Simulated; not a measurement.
## In2Si2O7 (C2/m): the host for defect calculations

Before any defect goes in: In2Si2O7 (C2/m) at rest, and how it screens a charge.

Method: plane-wave PAW DFT, PBEsol; relaxation of the host's cell and atoms; PAW set soft_1, in the first sound run; inputs show where later runs differ.

**1. Starting point**

Symmetry: C2/m, No. 12, monoclinic system. The conventional cell has a = 6.654 Å, b = 8.640 Å, c = 4.717 Å, α = 90.00°, β = 102.83°, γ = 90.00°. Nearest to In lie 6 O at 2.12 to 2.26 Å. Si has 4 O at 1.61 to 1.64 Å nearest. O has 1 Si at 1.64 Å and 2 In at 2.12 to 2.26 Å nearest. Nearest to O lie 2 Si at 1.61 Å. Nearest to O lie 1 Si at 1.63 Å and 2 In at 2.16 Å. Farther neighbours and most contacts between anions are not listed.

**2. Host cell relaxation**

Lattice and positions are set free, within the symmetry that the program keeps.

Input file cell/input.yaml:

```yaml
crystal:
  lattice:
    - [3.3269191, -4.3199999, 0.0]
    - [3.3269191, 4.3199999, 0.0]
    - [-1.0479061, 0.0, 4.5995429]
  atoms:
    - { symbol: In, position: [0.30777324, 0.69222676, 0.0] }
    - { symbol: In, position: [0.69222676, 0.30777324, 0.0] }
    - { symbol: Si, position: [0.21996982, 0.21996982, 0.41037755] }
    - { symbol: Si, position: [0.78003018, 0.78003018, 0.58962245] }
    - { symbol: O, position: [0.92112895, 0.60978779, 0.78132428] }
    - { symbol: O, position: [0.39021221, 0.07887105, 0.21867572] }
    - { symbol: O, position: [0.07887105, 0.39021221, 0.21867572] }
    - { symbol: O, position: [0.60978779, 0.92112895, 0.78132428] }
    - { symbol: O, position: [0.0, 0.0, 0.5] }
    - { symbol: O, position: [0.6102544, 0.6102544, 0.28308242] }
    - { symbol: O, position: [0.3897456, 0.3897456, 0.71691758] }
basis:
  ecutwfc: 420
  xc_grid: 2
hamiltonian:
  xc: pbesol
  pseudopotentials: { kind: paw, paw: { folder: soft_1 }, xc_functional: pbe }
kpoints:
  mp_grid: { grid: [6, 6, 6] }
scf:
  occupations: { method: fixed }
  max_iter: 100
relax:
  f_tol: 0.005
  max_steps: 60
  cell: {}
output:
  forces: true
  stress: true
checkpoint:
  write: "../cell.run"
  compress: false
  write_wavefunctions: false
  write_every: 100000
```

The run is started by

```bash
dft run input.yaml --threads 4 --pin off --max-ram 17899MiB --backend cpu --events-out ev --progress --plain --runs-dir out
```

Numbers of over 12 decimals in the logs are rounded to 6 here.

The log of the run:

```text
[... repeated set-up lines and file paths are left out, and long positions are rounded to six places ...]
Engine: dft, aarch64-unknown-linux-gnu
Pseudopotentials: kind: paw
Pseudopotential: In, paw, valence charge 13, recommended cutoff 420 eV (normal), soft_1/In.paw
Pseudopotential: Si, paw, valence charge 4, recommended cutoff 420 eV (normal), soft_1/Si.paw
Pseudopotential: O, paw, valence charge 6, recommended cutoff 420 eV (normal), soft_1/O.paw
Functional definition: PBEsol
  exchange = pbesol_x
  correlation = pbesol_c
Crystal: 11 atoms, lattice volume = 132.212 Å³
Basis set: ecut = 420 eV, 2575 PW (Γ), exchange–correlation on 80×80×64 points (8 copies of the dense FFT grid, shifted against one another)
Bands: 49, of which v1, the nominal top of the filled ones, is band 38 counted from 1 (37 counted from 0)
Symmetry: 4 space group operations
Space group: C2/m (ITA 12), of the structure as read, at distance tolerance 5.1e-5 Å
k-points: 68 of 216
Non-local potential: In, projectors of the file, l = 0: 2, l = 1: 2, l = 2: 2, l = 3: 1
Non-local potential: Si, projectors of the file, l = 0: 2, l = 1: 2, l = 2: 1
Non-local potential: O, projectors of the file, l = 0: 2, l = 1: 2, l = 2: 1
PAW form: soft (Blöchl's): semilocal exchange-correlation on the pseudo side does not see the compensation charge
PAW frozen core: In, regenerated for the run's functional, and the local potential with it (the file was generated under x = pbe(κ = 0.804, μ = 0.219515), c = pbe(β = 0.066725))
PAW frozen core: Si, regenerated for the run's functional, and the local potential with it (the file was generated under x = pbe(κ = 0.804, μ = 0.219515), c = pbe(β = 0.066725))
PAW frozen core: O, regenerated for the run's functional, and the local potential with it (the file was generated under x = pbe(κ = 0.804, μ = 0.219515), c = pbe(β = 0.066725))
PAW one-centre angular grid: In, 590 points (default); XC on 64 Gauss nodes
PAW one-centre angular grid: Si, 110 points (default); XC on 64 Gauss nodes
PAW one-centre angular grid: O, 110 points (default); XC on 64 Gauss nodes
Initial density: superposition of atomic densities (chi_scale 0.1, normalization cell, long waves kept (reshape's long-wave potential 0.10 eV rms))
Initial wavefunctions: pseudopotential atomic-orbital guess
Functional: x = pbesol(κ = 0.804, μ = 0.123457), c = pbesol(β = 0.046)
SCF iter   1: F=—  HF=-16230.271906 eV  |F-HF|=—  |Δ(HF+E_count)|=         —  Δρ=8.96e-2  dr2=9.74e0  ethr=3.10e-3  ⟨swp⟩=4.9  Hψ=12448  notcnv=0  defer=611
preconditioner: auto → Resta (q_TF=auto, 2.488 Å⁻¹)  ε∞=3.6  [insulator: Δε(μ)=3.297 eV  Ē_g=17.572 eV  n_scr=32 (ndim 8)  ℏωp=28.2 eV  f_vac=0.000  ε∞_Penn≈3.6]
SCF iter   2: F=—  HF=-16227.784852 eV  |F-HF|=—  |Δ(HF+E_count)|=    2.49e0  Δρ=3.96e-2  dr2=1.40e0  ethr=3.10e-3  ⟨swp⟩=2.9  Hψ=6776  notcnv=0  defer=604
SCF iter   3: F=—  HF=-16227.445526 eV  |F-HF|=—  |Δ(HF+E_count)|=   3.39e-1  Δρ=1.33e-2  dr2=2.43e-1  ethr=1.85e-3  ⟨swp⟩=2.6  Hψ=5021  notcnv=0  defer=473
automatic band count: iteration 3 solves 47 bands in place of 49: the levels show a gap, and the empty bands left out lie too high to hold charge; the band table lists the bands solved (type scf.n_extra_bands for more)
SCF iter   4: F=—  HF=-16227.401188 eV  |F-HF|=—  |Δ(HF+E_count)|=   4.43e-2  Δρ=3.14e-3  dr2=1.33e-2  ethr=3.19e-4  ⟨swp⟩=2.0  Hψ=4580  notcnv=0  defer=476
SCF iter   5: F=—  HF=-16227.405904 eV  |F-HF|=—  |Δ(HF+E_count)|=   4.72e-3  Δρ=1.36e-3  dr2=2.63e-3  ethr=1.75e-5  ⟨swp⟩=2.8  Hψ=6005  notcnv=0  defer=476
SCF iter   6: F=—  HF=-16227.407280 eV  |F-HF|=—  |Δ(HF+E_count)|=   1.38e-3  Δρ=9.98e-4  dr2=1.01e-3  ethr=3.46e-6  ⟨swp⟩=2.0  Hψ=5705  notcnv=0  defer=476
SCF iter   7: F=—  HF=-16227.407285 eV  |F-HF|=—  |Δ(HF+E_count)|=   4.50e-6  Δρ=1.64e-4  dr2=2.55e-5  ethr=1.33e-6  ⟨swp⟩=2.0  Hψ=5783  notcnv=0  defer=476
SCF iter   8: F=—  HF=-16227.407196 eV  |F-HF|=—  |Δ(HF+E_count)|=   8.84e-5  Δρ=1.21e-4  dr2=1.37e-5  ethr=3.36e-8  ⟨swp⟩=2.0  Hψ=5553  notcnv=0  defer=314
automatic band count: iteration 8 solves 46 bands in place of 47: the levels show a gap, and the empty bands left out lie too high to hold charge; the band table lists the bands solved (type scf.n_extra_bands for more)
SCF iter   9: F=—  HF=-16227.407195 eV  |F-HF|=—  |Δ(HF+E_count)|=   9.00e-7  Δρ=1.51e-5  dr2=2.43e-7  ethr=1.80e-8  ⟨swp⟩=2.0  Hψ=5528  notcnv=0  defer=351
SCF iter  10: F=-16227.407196 eV  HF=-16227.407196 eV  |F-HF|=2.01e-8  |Δ(HF+E_count)|=   3.82e-7  Δρ=4.33e-6  dr2=1.84e-8  ethr=1.32e-10  ⟨swp⟩=5.0  Hψ=11952  notcnv=0
SCF 1 converged in 10 iterations: F = -16227.407196 eV  dr2 = 1.84e-8
  greatest PAW one-centre occupation: 0.991 electrons in one spin orbital (limit 2), on the In atom at site 1 (counted from 0), in its partial waves of l = 2
relax step   1: F+E_penalty+E_count = -16227.40719582 eV  Δ(F+E_penalty+E_count) = +0.000e0 eV  max|allowed force component| = 2.912e-1 eV/Å  Δτ_max = 0.0000 Å  P = +0.896 GPa  Ω = 132.212 Å³  (10 SCF iters, dr2 threshold 1.00e-7 eV, accepted)
[... the SCF cycles and remarks between the steps are left out from here to the last step ...]
relax step   2: F+E_penalty+E_count = -16227.41671317 eV  Δ(F+E_penalty+E_count) = -9.517e-3 eV  max|allowed force component| = 1.429e-1 eV/Å  Δτ_max = 0.0095 Å  P = +0.879 GPa  Ω = 131.904 Å³  energy of the carried Pulay correction = +7.837e-4 eV  (5 SCF iters, dr2 threshold 1.10e-6 eV, accepted)
relax step   3: F+E_penalty+E_count = -16227.41936027 eV  Δ(F+E_penalty+E_count) = -2.647e-3 eV  max|allowed force component| = 3.640e-2 eV/Å  Δτ_max = 0.0067 Å  P = -0.058 GPa  Ω = 132.315 Å³  energy of the carried Pulay correction = -2.624e-4 eV  (5 SCF iters, dr2 threshold 1.10e-6 eV, accepted)
relax step   4: F+E_penalty+E_count = -16227.41961732 eV  Δ(F+E_penalty+E_count) = -2.571e-4 eV  max|allowed force component| = 1.972e-2 eV/Å  Δτ_max = 0.0009 Å  P = -0.017 GPa  Ω = 132.268 Å³  energy of the carried Pulay correction = -1.412e-4 eV  (4 SCF iters, dr2 threshold 8.28e-8 eV, accepted)
relax step   5: F+E_penalty+E_count = -16227.41970450 eV  Δ(F+E_penalty+E_count) = -8.717e-5 eV  max|allowed force component| = 4.698e-3 eV/Å  Δτ_max = 0.0014 Å  P = -0.004 GPa  Ω = 132.251 Å³  energy of the carried Pulay correction = -9.911e-5 eV  (5 SCF iters, dr2 threshold 2.43e-8 eV, accepted)
Initial wavefunctions: pseudopotential atomic-orbital guess (no wavefunctions were taken with the density)
iter 1 solved again at ethr=2.84e-7 eV; its pass at ethr=3.10e-3 eV (dr2=2.16e-4 eV) is discarded
SCF iter   1: F=—  HF=-16227.419959 eV  |F-HF|=—  |Δ(HF+E_count)|=         —  Δρ=3.47e-5  dr2=1.21e-7  ethr=2.84e-7  ⟨swp⟩=3.3  Hψ=20474  notcnv=0  defer=612
eigensolver tolerance schedule: the retry pair's looser diagonalisation over-reported the residual by 1782.59 of it (diagonalisation noise at 0.20 of the residual, at the tolerance the schedule requests for it); [...]
SCF iter   2: F=—  HF=-16227.419847 eV  |F-HF|=—  |Δ(HF+E_count)|=   1.12e-4  Δρ=1.78e-5  dr2=3.14e-8  ethr=1.59e-10  ⟨swp⟩=3.0  Hψ=6462  notcnv=0  defer=609
SCF iter   3: F=—  HF=-16227.419849 eV  |F-HF|=—  |Δ(HF+E_count)|=   2.18e-6  Δρ=2.28e-6  dr2=4.48e-9  ethr=4.14e-11  ⟨swp⟩=2.0  Hψ=4501  notcnv=0  defer=609
SCF iter   4: F=—  HF=-16227.419849 eV  |F-HF|=—  |Δ(HF+E_count)|=   2.84e-9  Δρ=4.72e-7  dr2=2.50e-10  ethr=5.90e-12  ⟨swp⟩=2.1  Hψ=4952  notcnv=0  defer=609
SCF iter   5: F=-16227.419849 eV  HF=-16227.419849 eV  |F-HF|=9.64e-11  |Δ(HF+E_count)|=  2.16e-10  Δρ=2.32e-7  dr2=7.49e-11  ethr=1.00e-12  ⟨swp⟩=4.0  Hψ=11080  notcnv=0
SCF 6 converged in 5 iterations: F = -16227.419849 eV  dr2 = 7.49e-11
relax step   6: F+E_penalty+E_count = -16227.41984922 eV  Δ(F+E_penalty+E_count) = -1.447e-4 eV  max|allowed force component| = 4.644e-3 eV/Å  Δτ_max = 0.0000 Å  P = -0.003 GPa  Ω = 132.251 Å³  stress off target by 2.90e-2 GPa  SCF on the basis re-selected at this cell (its energy is not comparable with the rows above)  (5 SCF iters)
basis re-selected at this cell: Δ(F+E_penalty+E_count) = -1.447e-4 eV, ΔP = +0.001 GPa vs the last step (what re-selecting the basis moved, of the pressure what is left beyond the Pulay correction that the steps carried, after the strain that the cell walked [...]
SCF converged after 5 iterations
Free energy (F): -16227.419849 eV
Harris-Foulkes:  -16227.419849 eV  (|F-HF|=9.64e-11)
Internal energy: -16227.419849 eV  (E = F + TS)
E sigma→0 (E₀):  -16227.419849 eV
Fermi energy:    6.269388 eV
--- Per-component energies (eV) ---
  E_band       = -124.901888
  E_kinetic    = 1721.690591
  E_local      = -4946.885423  (includes V_loc(G=0)·N_el)
  E_nonlocal   = 1076.066038
  E_hartree    = 1906.806019
  E_xc         = -888.439289
  E_vxc        = -908.849414  (∫ρ·V_xc dr)
  E_paw        = -10385.247290  (= ΣΔE_a)
  E_vpaw       = -880.541496  (= ΣTr[D̂ρ^β])
  E_aug_tail   = 0.005667  (compensation charges beyond the density's cutoff)
  E_ewald      = -4712.198105
  E_core_change = 0.781944  (= ΣΔE_core)
  E_smearing   = -0.000000  (= −TS)
  E_closure    = -0.000000  (closes the sum)
  Σ components = -16227.419849   (vs F -16227.419849, Δ=0.00e0)
--- Forces (eV/Å), atoms counted from 1 ---
  atom   1  In     0.00000000     0.00212678     0.00000000
  atom   2  In     0.00000000    -0.00212678     0.00000000
  atom   3  Si    -0.00464427    -0.00000000     0.00075077
  atom   4  Si     0.00464427     0.00000000    -0.00075077
  atom   5  O      0.00423791    -0.00326241     0.00146227
  atom   6  O     -0.00423791    -0.00326241    -0.00146227
  atom   7  O     -0.00423791     0.00326241    -0.00146227
  atom   8  O      0.00423791     0.00326241     0.00146227
  atom   9  O      0.00000000     0.00000000     0.00000000
  atom  10  O     -0.00306028    -0.00000000    -0.00104039
  atom  11  O      0.00306028     0.00000000     0.00104039
  max |Σ_I F_I| component: 8.67e-19 eV/Å
--- Stress (GPa, compression-positive) ---
       -0.019535       0.000000      -0.004962
        0.000000      -0.017378       0.000000
       -0.004973       0.000000       0.028528
  P = ⅓ Tr σ = -0.0028 GPa (-0.028 kbar)
--- Relaxed structure (5 steps of the walk, 5 accepted, 1 SCFs on fresh bases) ---
  F+E_penalty+E_count = -16227.41984922 eV   max|allowed force component| = 4.644e-3 eV/Å   (the final SCF, on the basis selected at the relaxed cell)
  cell:  # Å, volume = 132.2509 Å³
    - [3.316228, -4.325584, 0.00354117]
    - [3.316228, 4.325584, 0.00354117]
    - [-1.039643, -2.025342740385528e-18, 4.608664]
  atoms:
    - { symbol: In, position: [0.307576, 0.692424, -1.0842021724855044e-19] }
    - { symbol: In, position: [0.692424, 0.307576, -2.168404344971009e-19] }
    - { symbol: Si, position: [0.221797, 0.221797, 0.409753] }
    - { symbol: Si, position: [0.778203, 0.778203, 0.590247] }
    - { symbol: O, position: [0.920959, 0.607397, 0.781401] }
    - { symbol: O, position: [0.392603, 0.079041, 0.218599] }
    - { symbol: O, position: [0.079041, 0.392603, 0.218599] }
    - { symbol: O, position: [0.607397, 0.920959, 0.781401] }
    - { symbol: O, position: [0.0, 0.0, 0.5] }
    - { symbol: O, position: [0.607887, 0.607887, 0.282421] }
    - { symbol: O, position: [0.392113, 0.392113, 0.717579] }
```

Run time: 32 s. Hardware: 4 threads of Arm Neoverse V1, shared host; peak memory 0.67 GiB.

Step by step:

```csv
step,energy less that of the first step (eV),largest force component (eV/Å),pressure (GPa),volume (Å³)
1,0.0000,0.2912,0.90,132.21
2,-0.0095,0.1429,0.88,131.90
3,-0.0122,0.0364,-0.06,132.32
4,-0.0124,0.0197,-0.02,132.27
5,-0.0125,0.0047,0.00,132.25
6*,-0.0127,0.0046,0.00,132.25
```

Relaxation steps marked * repeat the geometry before them on a plane-wave basis chosen anew for their cell, so energy and pressure can jump there.

The run keeps the 4 symmetry operations that it works with, so distortions that break them were not tested.

```csv
cell as run,before,after,change
a (Å),5.453,5.451,-0.0 %
b (Å),5.453,5.451,-0.0 %
c (Å),4.717,4.724,+0.1 %
α (°),97.79,97.66,-0.1 %
β (°),97.79,97.66,-0.1 %
γ (°),104.80,105.05,+0.2 %
volume (Å³/atom),12.02,12.02,+0.0 %
```

The atoms that moved most (Å, as changes of fractional coordinates times the final cell):

```csv
atom,dx,dy,dz,length
O11,0.015,0.000,0.003,0.015
O10,-0.015,0.000,-0.003,0.015
Si3,0.013,0.000,-0.003,0.013
Si4,-0.013,0.000,0.003,0.013
O6,0.009,-0.010,0.000,0.013
O7,0.009,0.010,0.000,0.013
O5,-0.009,-0.010,0.000,0.013
O8,-0.009,0.010,0.000,0.013
```

This step gave:

```
pressure : -0.002795 GPa
```

The relaxation ends with a largest force component of 0.0046 eV/Å and a pressure of 0.00 GPa.

(Part 1 of 3 ends here.)

[Logs are printed without paths, hosts, clocks, repeated set-up lines and the standing remarks that a program may print on its own settings, such as how far it seeks lower states.]

[Hosts, paths, dates, database ids (printed as entryN), source tags and the programs' standing remarks are cut or masked in the printed files.]

[Runs of the host that timed out are not shown.]

[For some hosts the program warned that the k-mesh of the response run may be too coarse for force constants and the static dielectric constant; such warnings are not always shown.]
